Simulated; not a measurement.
## CrCl3: which magnetic order is lowest

Aim: find out whether CrCl3 carries moments, and which collinear order costs least.

Method: PBEsol with U = 3.5 eV on Cr d; plane-wave spin-polarised DFT, collinear, default PAW files, self-consistent single point.

## Step 1: The structure

The structure is triclinic, space group P-1 (No. 2). The conventional cell has a = 5.996 Å, b = 5.996 Å, c = 6.290 Å, α = 98.59°, β = 98.71°, γ = 119.95°. Nearest to Cr lie 6 Cl at 2.35 Å. Nearest to Cl lie 2 Cr at 2.35 Å. Nearest to Cl lie 2 Cr at 2.35 Å. Farther neighbours and most contacts between anions are not listed.

## Step 2: Run 1 (ferro ++)

The density is converged from the given moments; the state reached depends on that start.

All moments start parallel, the simplest order.

Contents of input.yaml:

```yaml
crystal:
  lattice:
    - [5.9959697142, 0.0, 0.0]
    - [-2.9939539373, 5.1951073216, 0.0]
    - [-0.9521325814, -1.6335001831, 5.9990567184]
  atoms:
    - { symbol: Cr, position: [0.16669417, 0.83326796, 0.99999691], spin: 3.0 }
    - { symbol: Cr, position: [0.83330583, 0.16673204, 3.09e-06], spin: 3.0 }
    - { symbol: Cl, position: [0.07390778, 0.42990995, 0.77754879] }
    - { symbol: Cl, position: [0.5703443, 0.9256745, 0.22233403] }
    - { symbol: Cl, position: [0.78631975, 0.78664955, 0.77657974] }
    - { symbol: Cl, position: [0.21368025, 0.21335045, 0.22342026] }
    - { symbol: Cl, position: [0.4296557, 0.0743255, 0.77766597] }
    - { symbol: Cl, position: [0.92609222, 0.57009005, 0.22245121] }
magnetization:
  spin_polarized: true
kpoints:
  mp_grid: { grid: [6, 6, 4] }
hamiltonian:
  xc: pbesol
  hubbard:
    sites: [{ species: Cr, l: d, u_eff: 3.5 }]
    projectors: ortho-atomic
scf:
  occupations: { method: fermi_dirac, width: 0.05 }
checkpoint:
  write: ground.run
  compress: false
  write_wavefunctions: false
  write_every: 100000
```

The run is started by

```bash
$ dft run input.yaml --threads 8 --pin off --max-ram 15360MiB --backend cpu --events-out ev --progress --plain --runs-dir out
```

Numbers of over 12 decimals in the logs are rounded to 6 here.

Output:

```text
Engine: dft, aarch64-unknown-linux-gnu
Pseudopotentials: kind: paw
Pseudopotential: Cr, paw, valence charge 14, recommended cutoff 420 eV (normal), Cr.paw
Pseudopotential: Cl, paw, valence charge 7, recommended cutoff 420 eV (normal), Cl.paw
Functional definition: PBEsol
  exchange = pbesol_x
  correlation = pbesol_c
Crystal: 8 atoms, lattice volume = 186.869 Å³
Basis set: ecut = 420 eV, 3647 PW (Γ)
Bands: 46, of which v1, the nominal top of the filled ones, is band 35 counted from 1 (34 counted from 0)
Symmetry: 2 space group operations
Space group: P-1 (ITA 2), of the structure as read, at distance tolerance 5.7e-5 Å
Magnetic group: BNS 2.4 (UNI 4), of the structure as read, at distance tolerance 5.7e-5 Å
k-points: 76 of 144
Non-local potential: Cr, projectors of the file, l = 0: 3, l = 1: 2, l = 2: 3, l = 3: 1
Non-local potential: Cl, projectors of the file, l = 0: 2, l = 1: 2, l = 2: 2
PAW form: soft (Blöchl's): semilocal exchange-correlation on the pseudo side does not see the compensation charge
PAW frozen core: Cr, regenerated for the run's functional, and the local potential with it (the file was generated under x = pbe(κ = 0.804, μ = 0.219515), c = pbe(β = 0.066725))
PAW frozen core: Cl, regenerated for the run's functional, and the local potential with it (the file was generated under x = pbe(κ = 0.804, μ = 0.219515), c = pbe(β = 0.066725))
PAW one-centre angular grid: Cr, 590 points (default); XC on 64 Gauss nodes
PAW one-centre angular grid: Cl, 110 points (default); XC on 64 Gauss nodes
Initial density: superposition of atomic densities (chi_scale 0.1, normalization cell, long waves kept (reshape's long-wave potential 0.18 eV rms))
Starting moments: Σ|m| = 6 μB on 2 of 8 sites
Initial wavefunctions: pseudopotential atomic-orbital guess
Functional: x = pbesol(κ = 0.804, μ = 0.123457), c = pbesol(β = 0.046)
SCF iter   1: F=—  HF=-13070.911162 eV  |F-HF|=—  |Δ(HF+E_count)|=         —  Δρ=6.75e-2 (↑6.75e-2 ↓4.24e-2)  dr2=4.03e1  dr2_m=5.98e-1  M=6.000 μB ∫|m|=7.865 μB  β_m=1.00  ethr=3.10e-3  ⟨swp⟩=8.5  Hψ=30319  notcnv=0
preconditioner: auto → Resta (q_TF=auto, 2.316 Å⁻¹)  ε∞=5.7  [insulator: Δε(μ)=0.581 eV  Ē_g=9.199 eV  σ=0.050 eV  W_gap=0.99  n_scr=38 (ndim 8)  ℏωp=20.0 eV  f_vac=0.078  D(μ)=0.02/eV (n_scr^D=0)  ε∞_Penn≈5.7]
spin=Collinear: Resta preconditioning applied to the charge; magnetization (m = ρ↑ − ρ↓) channel mixes plain (no charge-response kernel on spin).
SCF iter   2: F=—  HF=-13067.231203 eV  |F-HF|=—  |Δ(HF+E_count)|=    3.68e0  Δρ=2.87e-2 (↑2.87e-2 ↓1.34e-2)  dr2=2.68e0  dr2_m=1.73e-1  M=6.000 μB ∫|m|=7.507 μB  β_m=1.00  ethr=3.10e-3  ⟨swp⟩=3.4  Hψ=16293  notcnv=0  defer=303
SCF iter   3: F=—  HF=-13067.594000 eV  |F-HF|=—  |Δ(HF+E_count)|=   3.63e-1  Δρ=1.23e-2 (↑1.14e-2 ↓1.23e-2)  dr2=1.13e0  dr2_m=8.40e-3  M=6.000 μB ∫|m|=7.611 μB  β_m=1.00  ethr=3.10e-3  ⟨swp⟩=2.8  Hψ=12545  notcnv=0  defer=303
SCF iter   4: F=—  HF=-13067.745769 eV  |F-HF|=—  |Δ(HF+E_count)|=   1.52e-1  Δρ=9.97e-3 (↑9.97e-3 ↓3.18e-3)  dr2=3.49e-1  dr2_m=2.76e-2  M=6.000 μB ∫|m|=7.751 μB  β_m=1.00  ethr=1.61e-3  ⟨swp⟩=3.0  Hψ=13640  notcnv=0  defer=303
SCF iter   5: F=—  HF=-13067.873088 eV  |F-HF|=—  |Δ(HF+E_count)|=   1.27e-1  Δρ=1.13e-2 (↑1.13e-2 ↓2.84e-3)  dr2=4.62e-1  dr2_m=3.47e-2  M=6.000 μB ∫|m|=7.444 μB  β_m=0.30  ethr=4.99e-4  ⟨swp⟩=3.2  Hψ=15102  notcnv=0  defer=303
SCF iter   6: F=—  HF=-13067.935346 eV  |F-HF|=—  |Δ(HF+E_count)|=   6.23e-2  Δρ=4.97e-3 (↑4.97e-3 ↓7.83e-4)  dr2=6.53e-2  dr2_m=1.01e-2  M=6.000 μB ∫|m|=7.441 μB  β_m=1.00  ethr=4.99e-4  ⟨swp⟩=2.3  Hψ=9572  notcnv=0  defer=305
SCF iter   7: F=—  HF=-13067.991625 eV  |F-HF|=—  |Δ(HF+E_count)|=   5.63e-2  Δρ=9.53e-4 (↑9.53e-4 ↓6.03e-4)  dr2=2.07e-3  dr2_m=4.20e-4  M=6.000 μB ∫|m|=7.410 μB  β_m=1.00  ethr=9.32e-5  ⟨swp⟩=2.4  Hψ=11800  notcnv=0  defer=311
SCF iter   8: F=—  HF=-13068.021064 eV  |F-HF|=—  |Δ(HF+E_count)|=   2.94e-2  Δρ=7.00e-4 (↑3.62e-4 ↓7.00e-4)  dr2=1.68e-3  dr2_m=1.34e-4  M=6.000 μB ∫|m|=7.365 μB  β_m=0.30  ethr=2.95e-6  ⟨swp⟩=2.0  Hψ=13317  notcnv=0  defer=326
SCF iter   9: F=—  HF=-13068.037354 eV  |F-HF|=—  |Δ(HF+E_count)|=   1.63e-2  Δρ=1.13e-3 (↑1.13e-3 ↓3.70e-4)  dr2=1.65e-3  dr2_m=9.44e-4  M=6.000 μB ∫|m|=7.317 μB  β_m=0.30  ethr=2.40e-6  ⟨swp⟩=2.6  Hψ=10945  notcnv=0  defer=326
SCF iter  10: F=—  HF=-13068.047230 eV  |F-HF|=—  |Δ(HF+E_count)|=   9.88e-3  Δρ=9.81e-4 (↑9.81e-4 ↓5.21e-4)  dr2=6.42e-4  dr2_m=9.52e-4  M=6.000 μB ∫|m|=7.289 μB  β_m=0.30  ethr=2.36e-6  ⟨swp⟩=2.6  Hψ=10395  notcnv=0  defer=326
[...]
SCF iter  16: F=—  HF=-13068.062193 eV  |F-HF|=—  |Δ(HF+E_count)|=   4.15e-4  Δρ=1.04e-3 (↑1.04e-3 ↓1.12e-4)  dr2=2.47e-3  dr2_m=5.31e-4  M=6.000 μB ∫|m|=7.176 μB  β_m=0.30  ethr=3.75e-7  ⟨swp⟩=2.5  Hψ=10729  notcnv=0  defer=327
SCF iter  17: F=—  HF=-13068.062755 eV  |F-HF|=—  |Δ(HF+E_count)|=   5.62e-4  Δρ=1.08e-3 (↑1.08e-3 ↓9.90e-5)  dr2=3.45e-3  dr2_m=4.48e-4  M=6.000 μB ∫|m|=7.164 μB  β_m=0.30  ethr=3.75e-7  ⟨swp⟩=1.0  Hψ=6638  notcnv=0  defer=327
Mixer restart at iter 17: flushing history
spin-set hold released at iteration 17 (site moments' squared step at or under half its running peak, from the soft ceiling on): the magnetisation degrees of freedom join the quasi-Newton model from the next iteration; the mixer history was flushed
SCF iter  18: F=—  HF=-13068.062486 eV  |F-HF|=—  |Δ(HF+E_count)|=   2.68e-4  Δρ=3.63e-4 (↑3.63e-4 ↓2.33e-4)  dr2=1.12e-4  dr2_m=1.41e-4  M=6.000 μB ∫|m|=7.163 μB  β_m=0.35  ethr=3.75e-7  ⟨swp⟩=2.0  Hψ=11944  notcnv=0  defer=327
SCF iter  19: F=—  HF=-13068.062662 eV  |F-HF|=—  |Δ(HF+E_count)|=   1.76e-4  Δρ=2.81e-4 (↑2.81e-4 ↓2.04e-4)  dr2=4.31e-5  dr2_m=9.63e-5  M=6.000 μB ∫|m|=7.154 μB  β_m=0.38  ethr=1.59e-7  ⟨swp⟩=1.9  Hψ=8269  notcnv=0  defer=327
SCF iter  20: F=—  HF=-13068.062845 eV  |F-HF|=—  |Δ(HF+E_count)|=   1.83e-4  Δρ=1.42e-4 (↑1.11e-4 ↓1.42e-4)  dr2=3.90e-6  dr2_m=2.58e-5  M=6.000 μB ∫|m|=7.141 μB  β_m=0.70  ethr=6.15e-8  ⟨swp⟩=2.0  Hψ=10439  notcnv=0  defer=332
SCF iter  21: F=—  HF=-13068.062909 eV  |F-HF|=—  |Δ(HF+E_count)|=   6.43e-5  Δρ=2.56e-5 (↑2.56e-5 ↓5.01e-6)  dr2=1.51e-6  dr2_m=2.07e-7  M=6.000 μB ∫|m|=7.126 μB  β_m=0.81  ethr=5.57e-9  ⟨swp⟩=3.2  Hψ=13843  notcnv=0  defer=332
iter 22 met the thresholds in force, and the SCF goes on: an eigenvalue changes by 1.10 meV, over its tolerance of 0.50 meV (output.eigenvalues, Limitations)
SCF iter  22: F=-13068.062909 eV  HF=-13068.062909 eV  |F-HF|=5.25e-8  |Δ(HF+E_count)|=   8.97e-8  Δρ=4.73e-6 (↑4.73e-6 ↓1.86e-6)  dr2=7.69e-8  dr2_m=3.94e-9  M=6.000 μB ∫|m|=7.126 μB  β_m=0.91  ethr=1.43e-10  ⟨swp⟩=1.2  Hψ=19127  notcnv=0
SCF iter  23: F=-13068.062909 eV  HF=-13068.062909 eV  |F-HF|=5.24e-10  |Δ(HF+E_count)|=   2.94e-9  Δρ=2.32e-7 (↑2.32e-7 ↓1.83e-7)  dr2=2.09e-10  dr2_m=3.20e-11  M=6.000 μB ∫|m|=7.126 μB  ethr=1.10e-10  ⟨swp⟩=1.0  Hψ=17803  notcnv=0
SCF 1 converged in 23 iterations: F = -13068.062909 eV  dr2 = 2.09e-10
  greatest PAW one-centre occupation: 1.000 electrons in one spin orbital (limit 2), on the Cr atom at site 1 (counted from 0), in its partial waves of l = 0
SCF converged after 23 iterations
an eigenvalue changed by more than its tolerance at an iteration that met the thresholds in force, so the SCF went on 1 time: the last check found none over its tolerance
Magnetization: 6.0000 μB (38.0000 up, 32.0000 down)
Absolute magnetization: 7.1221 μB (∫|ρ↑−ρ↓|, with the PAW one-centre terms)
Spin contamination: 0.1833 ħ² per cell (⟨S²⟩ above its minimum at these occupations)
Per-site moments (μB) at R_I (Å): [(2.821342, 0.969597), (2.821342, 0.969597), (-0.066433, 0.969682), (-0.066437, 0.969597), (-0.066437, 0.970031), (-0.066437, 0.970031), (-0.066437, 0.969597), (-0.066433, 0.969682)]
Free energy (F): -13068.062909 eV
Harris-Foulkes:  -13068.062909 eV  (|F-HF|=5.24e-10)
Internal energy: -13068.062909 eV  (E = F + TS)
E sigma→0 (E₀):  -13068.062909 eV
Fermi energy:    4.008904 eV
--- Per-component energies (eV) ---
  E_band       = -838.039016
  E_kinetic    = 1641.121027
  E_local      = -7102.327134  (includes V_loc(G=0)·N_el)
  E_nonlocal   = 338.211511
  E_hartree    = 2915.007283
  E_xc         = -907.676190
  E_vxc        = -1076.108579  (∫ρ·V_xc dr)
  E_hubbard    = 3.787162  (on-site DFT+U / exact-exchange correction)
  E_vhub       = -8.192533  (the Hubbard potential's part of the band-sum identity)
  E_paw        = -6186.375085  (= ΣΔE_a)
  E_vpaw       = -460.758683  (= ΣTr[D̂ρ^β])
  E_aug_tail   = 0.001313  (compensation charges beyond the density's cutoff)
  E_ewald      = -3770.603388
  E_core_change = 0.790592  (= ΣΔE_core)
  E_smearing   = -0.000000  (= −TS)
  E_closure    = 0.000000  (closes the sum)
  Σ components = -13068.062909   (vs F -13068.062909, Δ=0.00e0)
Occupation matrices written to <dir>
```

Elapsed: 24 s, on 8 threads of Arm Neoverse V1, shared host; peak memory 1.5 GiB.

Site moment by atom:

| atom | site moment (μB) |
| --- | --- |
| Cr1 | 2.82 |
| Cr2 | 2.82 |
| Cl3 | -0.07 |
| Cl4 | -0.07 |
| Cl5 | -0.07 |
| Cl6 | -0.07 |
| Cl7 | -0.07 |
| Cl8 | -0.07 |

The run ends ferromagnetic, with moments up to 2.82 μB.

## Step 3: Run 2 (antiferro +−)

Now an order with opposed moments, at the same cutoff and smearing.

To compare like with like, the orbital state of the lowest run so far is carried over.

Contents of input.yaml:

```yaml
crystal:
  lattice:
    - [5.9959697142, 0.0, 0.0]
    - [-2.9939539373, 5.1951073216, 0.0]
    - [-0.9521325814, -1.6335001831, 5.9990567184]
  atoms:
    - { symbol: Cr, position: [0.16669417, 0.83326796, 0.99999691], spin: 3.0 }
    - { symbol: Cr, position: [0.83330583, 0.16673204, 3.09e-06], spin: -3.0 }
    - { symbol: Cl, position: [0.07390778, 0.42990995, 0.77754879] }
    - { symbol: Cl, position: [0.5703443, 0.9256745, 0.22233403] }
    - { symbol: Cl, position: [0.78631975, 0.78664955, 0.77657974] }
    - { symbol: Cl, position: [0.21368025, 0.21335045, 0.22342026] }
    - { symbol: Cl, position: [0.4296557, 0.0743255, 0.77766597] }
    - { symbol: Cl, position: [0.92609222, 0.57009005, 0.22245121] }
magnetization:
  spin_polarized: true
kpoints:
  mp_grid: { grid: [6, 6, 4] }
hamiltonian:
  xc: pbesol
  hubbard:
    occupation_matrices:
      a0_more:
        matrix:
          - [0.9877, 0.0003, 0.0007, -0.0003, 0.0005]
          - [0.0003, 0.6122, 0.0008, 0.2642, -0.0004]
          - [0.0007, 0.0008, 0.613, -0.0002, -0.2643]
          - [-0.0003, 0.2642, -0.0002, 0.8033, 0.0006]
          - [0.0005, -0.0004, -0.2643, 0.0006, 0.8028]
      a0_less:
        matrix:
          - [0.0662, -0.0001, -0.0002, 0.0001, -0.0002]
          - [-0.0001, 0.1815, -0.0002, -0.0781, 0.0002]
          - [-0.0002, -0.0002, 0.1814, 0.0, 0.0782]
          - [0.0001, -0.0781, 0.0, 0.1283, -0.0002]
          - [-0.0002, 0.0002, 0.0782, -0.0002, 0.1285]
      a1_more:
        matrix:
          - [0.9877, 0.0003, 0.0007, -0.0003, 0.0005]
          - [0.0003, 0.6122, 0.0008, 0.2642, -0.0004]
          - [0.0007, 0.0008, 0.613, -0.0002, -0.2643]
          - [-0.0003, 0.2642, -0.0002, 0.8033, 0.0006]
          - [0.0005, -0.0004, -0.2643, 0.0006, 0.8028]
      a1_less:
        matrix:
          - [0.0662, -0.0001, -0.0002, 0.0001, -0.0002]
          - [-0.0001, 0.1815, -0.0002, -0.0781, 0.0002]
          - [-0.0002, -0.0002, 0.1814, 0.0, 0.0782]
          - [0.0001, -0.0781, 0.0, 0.1283, -0.0002]
          - [-0.0002, 0.0002, 0.0782, -0.0002, 0.1285]
    sites:
      - { site: 0, l: d, u_eff: 3.5, starting_ns: [{ spin: up, occupation_matrix: a0_more }, { spin: down, occupation_matrix: a0_less }] }
      - { site: 1, l: d, u_eff: 3.5, starting_ns: [{ spin: up, occupation_matrix: a1_less }, { spin: down, occupation_matrix: a1_more }] }
    projectors: ortho-atomic
scf:
  occupations: { method: fermi_dirac, width: 0.05 }
  lower_state_search: "off"
checkpoint:
  write: ground.run
  compress: false
  write_wavefunctions: false
  write_every: 100000
output:
  write_density: true
  write_potential: true
  elf: true
  volumetric_format: npy
```

Output:

```text
[...]
Crystal: 8 atoms, lattice volume = 186.869 Å³
Basis set: ecut = 420 eV, 3647 PW (Γ)
Bands: 46, of which v1, the nominal top of the filled ones, is band 35 counted from 1 (34 counted from 0)
Symmetry: 1 space group operations
[...]
k-points: 76 of 144 (time reversal used)
[...]
Starting moments: Σ|m| = 6 μB on 2 of 8 sites
Starting magnetic order: antiferromagnet; an inversion exchanges its spin sublattices: spin-degenerate at every k-point
[...]
SCF iter   1: F=—  HF=-13070.730038 eV  |F-HF|=—  |Δ(HF+E_count)|=         —  Δρ=4.72e-2 (↑4.72e-2 ↓4.72e-2)  dr2=2.94e1  dr2_m=4.18e-1  M=0.000 μB ∫|m|=7.166 μB  β_m=1.00  ethr=3.10e-3  ⟨swp⟩=7.5  Hψ=29644  notcnv=0  defer=33
[...]
SCF iter   9: F=—  HF=-13068.013567 eV  |F-HF|=—  |Δ(HF+E_count)|=   3.01e-3  Δρ=3.63e-4 (↑3.63e-4 ↓3.63e-4)  dr2=3.43e-4  dr2_m=1.52e-4  M=0.000 μB ∫|m|=6.996 μB  β_m=0.30  ethr=8.78e-7  ⟨swp⟩=2.0  Hψ=11394  notcnv=0  defer=608
[...]
spin-set hold released at iteration 9 (site moments contracting): the magnetisation degrees of freedom join the quasi-Newton model from the next iteration; the mixer history was flushed
SCF iter  10: F=—  HF=-13068.015057 eV  |F-HF|=—  |Δ(HF+E_count)|=   1.49e-3  Δρ=2.35e-4 (↑2.35e-4 ↓2.35e-4)  dr2=4.09e-5  dr2_m=8.38e-5  M=0.000 μB ∫|m|=6.992 μB  β_m=0.63  ethr=4.90e-7  ⟨swp⟩=2.0  Hψ=9531  notcnv=0  defer=608
[...]
SCF iter  15: F=-13068.016939 eV  HF=-13068.016939 eV  |F-HF|=5.41e-9  |Δ(HF+E_count)|=   4.99e-9  Δρ=7.16e-7 (↑7.16e-7 ↓6.86e-7)  dr2=6.97e-9  dr2_m=2.45e-10  M=0.000 μB ∫|m|=6.961 μB  ethr=1.43e-10  ⟨swp⟩=12.1  Hψ=22374  notcnv=0
SCF 1 converged in 15 iterations: F = -13068.016939 eV  dr2 = 6.97e-9
[...]
SCF converged after 15 iterations
Magnetization: 0.0000 μB (35.0000 up, 35.0000 down)
Absolute magnetization: 6.9546 μB (∫|ρ↑−ρ↓|, with the PAW one-centre terms)
[...]
Per-site moments (μB) at R_I (Å): [(2.788065, 0.969597), (-2.788065, 0.969597), (-0.000435595, 0.969682), (-0.000419322, 0.969597), (1.6593904399673212e-5, 0.970031), (-1.6648884967468278e-5, 0.970031), (0.000419274, 0.969597), (0.000435544, 0.969682)]
Free energy (F): -13068.016939 eV
[...]
Internal energy: -13068.016939 eV  (E = F + TS)
E sigma→0 (E₀):  -13068.016939 eV
Fermi energy:    3.972568 eV
[...]
--- Specified on-site occupations, and those of the state reported ---
  electrons in the specified blocks: 9.0098 specified, 9.0105 found
  site 1 (l=d) ↓: largest change of an orbital's occupation 0.0095; electrons 3.8190 specified, 3.8024 found; spectral distance 0.0128
  site 0 (l=d) ↑: largest change of an orbital's occupation 0.0095; electrons 3.8190 specified, 3.8024 found; spectral distance 0.0128
[...]
--- Band table (eV; the first three rows and the last of 152) ---
  k-point 0 ↑: bands = [... 31 lower, 2.3415, 2.3849, 2.6110, 2.6385, 5.3228, 5.3650, 7.0360, 7.1194, ... 7 higher]
  k-point 1 ↑: bands = [... 31 lower, 2.3126, 2.3319, 2.5998, 2.6225, 5.3492, 5.3576, 7.0592, 7.1697, ... 7 higher]
  k-point 2 ↑: bands = [... 31 lower, 2.2986, 2.3528, 2.5810, 2.6198, 5.3473, 5.3793, 7.0754, 7.1192, ... 7 higher]
  k-point 75 ↓: bands = [... 31 lower, 2.1183, 2.2856, 2.5062, 2.5419, 5.2146, 5.2869, 6.9985, 7.0596, ... 7 higher]
Occupation matrices written to <dir>
```

Elapsed: 29 s, on 8 threads; peak memory 1.4 GiB; 3.7 min of CPU time.

Site moment by atom:

| atom | site moment (μB) |
| --- | --- |
| Cr1 | 2.79 |
| Cr2 | -2.79 |
| Cl3 | 0.00 |
| Cl4 | 0.00 |
| Cl5 | 0.00 |
| Cl6 | 0.00 |
| Cl7 | 0.00 |
| Cl8 | 0.00 |

The run ends antiferromagnetic, with moments up to 2.79 μB, 5.75 meV an atom above the first run in free energy.

Spin density in the ab plane at fractional z = 0.222, with atoms of Cl within 0.2 Å of it.

Values in units of 1e-2 e/Å³, 9 rows by 16 columns, each cell a mean:
```
 0.0  0.4  1.5  3.1  3.6  2.2 -0.1 -2.9 -3.0  0.1  0.2 -0.2 -0.2 -0.1  0.0  0.0
 0.4  0.8  1.8  2.5  2.0  0.9  0.0 -0.1  0.6  0.0 -0.4 -0.2  0.0  0.0  0.1  0.2
-2.1 -1.9 -0.5  0.3  0.3  0.2  0.2  0.2  0.1  0.0  0.0  0.0  0.0  0.2  0.4  0.0
-2.2 -1.1 -0.3  0.0  0.0  0.0  0.0  0.0  0.0  0.0  0.0  0.0  0.0  0.2  0.3 -0.3
 1.9  0.4  0.0 -0.1 -0.1 -0.1  0.0  0.0  0.0  0.0  0.0 -0.1 -0.4 -0.3  1.7  3.9
-1.0 -0.7 -0.3 -0.3 -0.5 -0.2  0.1  0.1  0.0  0.0  0.0 -0.2 -0.3 -0.2 -0.1 -0.7
-1.5  0.7  2.1  0.4 -0.1  0.5  0.4  0.1  0.0  0.0  0.0 -0.2 -0.9 -2.2 -3.5 -3.3
 0.9  2.9  0.8 -2.9 -1.5  0.1  0.3  0.1 -0.1  0.1  0.6  0.6 -0.7 -2.2 -2.5 -1.3
 0.3 -0.6 -2.0 -1.1  0.8  1.4  0.7 -0.6 -1.8  0.7  3.9  2.2  0.0 -0.7 -0.5  0.1
```
Columns run along a (6.0 Å), rows up along b (6.0 Å). Atoms in or near the plane, at fractional coordinates: Cl at (0.57, 0.93), Cl at (0.21, 0.21), Cl at (0.93, 0.57).

Valence density in the ab plane at fractional z = 0.222, with atoms of Cl within 0.2 Å of it. It is the smooth field of the valence electrons, not physical close to the nuclei.

Values in e/Å³, 9 rows by 16 columns, each cell a mean:
```
0.1 0.1 0.2 0.1 0.1 0.2 0.5 1.3 1.3 0.6 1.4 1.0 0.3 0.1 0.0 0.1
0.2 0.2 0.2 0.1 0.1 0.2 0.6 1.3 1.5 1.3 0.8 0.3 0.1 0.0 0.1 0.1
1.3 0.9 0.4 0.1 0.1 0.1 0.2 0.3 0.3 0.2 0.1 0.0 0.1 0.3 0.7 1.1
1.7 0.9 0.3 0.1 0.0 0.0 0.0 0.0 0.0 0.0 0.0 0.1 0.5 1.3 1.2 0.8
0.8 0.3 0.1 0.1 0.1 0.1 0.1 0.1 0.0 0.0 0.1 0.3 0.9 1.5 1.4 1.3
0.2 0.1 0.3 0.6 0.9 0.9 0.5 0.2 0.1 0.0 0.1 0.2 0.4 0.6 0.5 0.3
0.2 0.7 1.3 1.1 1.3 1.5 0.6 0.2 0.0 0.0 0.1 0.1 0.1 0.1 0.1 0.1
0.5 1.3 1.6 1.2 1.3 0.8 0.2 0.1 0.1 0.2 0.3 0.4 0.3 0.2 0.1 0.2
0.3 0.7 0.8 0.7 0.4 0.2 0.1 0.3 0.9 1.3 1.5 1.2 0.5 0.2 0.1 0.1
```
Columns run along a (6.0 Å), rows up along b (6.0 Å). Atoms in or near the plane, at fractional coordinates: Cl at (0.57, 0.93), Cl at (0.21, 0.21), Cl at (0.93, 0.57).

ELF in the ab plane at fractional z = 0.222, with atoms of Cl within 0.2 Å of it. It is the smooth field of the valence electrons, not physical close to the nuclei.

Values, 9 rows by 16 columns, each cell a mean:
```
0.20 0.24 0.21 0.14 0.11 0.26 0.68 0.84 0.62 0.41 0.70 0.83 0.61 0.16 0.03 0.10
0.40 0.41 0.31 0.15 0.12 0.42 0.78 0.84 0.82 0.86 0.85 0.59 0.18 0.06 0.17 0.30
0.82 0.83 0.67 0.25 0.08 0.27 0.60 0.74 0.74 0.60 0.29 0.08 0.27 0.62 0.79 0.80
0.77 0.83 0.58 0.15 0.03 0.04 0.07 0.08 0.06 0.02 0.09 0.50 0.84 0.88 0.63 0.45
0.79 0.51 0.17 0.13 0.28 0.41 0.43 0.32 0.08 0.02 0.28 0.75 0.87 0.83 0.70 0.77
0.24 0.20 0.47 0.72 0.84 0.88 0.87 0.70 0.16 0.03 0.20 0.51 0.66 0.70 0.66 0.49
0.37 0.74 0.78 0.58 0.66 0.85 0.82 0.49 0.07 0.03 0.06 0.10 0.14 0.14 0.12 0.12
0.74 0.85 0.71 0.60 0.76 0.75 0.42 0.12 0.23 0.46 0.58 0.59 0.47 0.23 0.11 0.27
0.71 0.80 0.80 0.73 0.51 0.23 0.21 0.56 0.80 0.80 0.81 0.84 0.73 0.32 0.09 0.32
```
Columns run along a (6.0 Å), rows up along b (6.0 Å). Atoms in or near the plane, at fractional coordinates: Cl at (0.57, 0.93), Cl at (0.21, 0.21), Cl at (0.93, 0.57).

(Part 1 of 2 ends here.)

[Logs and program files are shortened in this print: banners, set-up blocks, solver, clock and traceback lines can be left out without a mark of their own.]

[Logs are printed without paths, hosts, clocks, repeated set-up lines and the standing remarks that a program may print on its own settings, such as how far it seeks lower states.]

[Hosts, paths, dates, database ids (printed as entryN), source tags and the programs' standing remarks are cut or masked in the printed files.]

[Where a cell is said to come from a database of computed structures, the database is the Materials Project.]
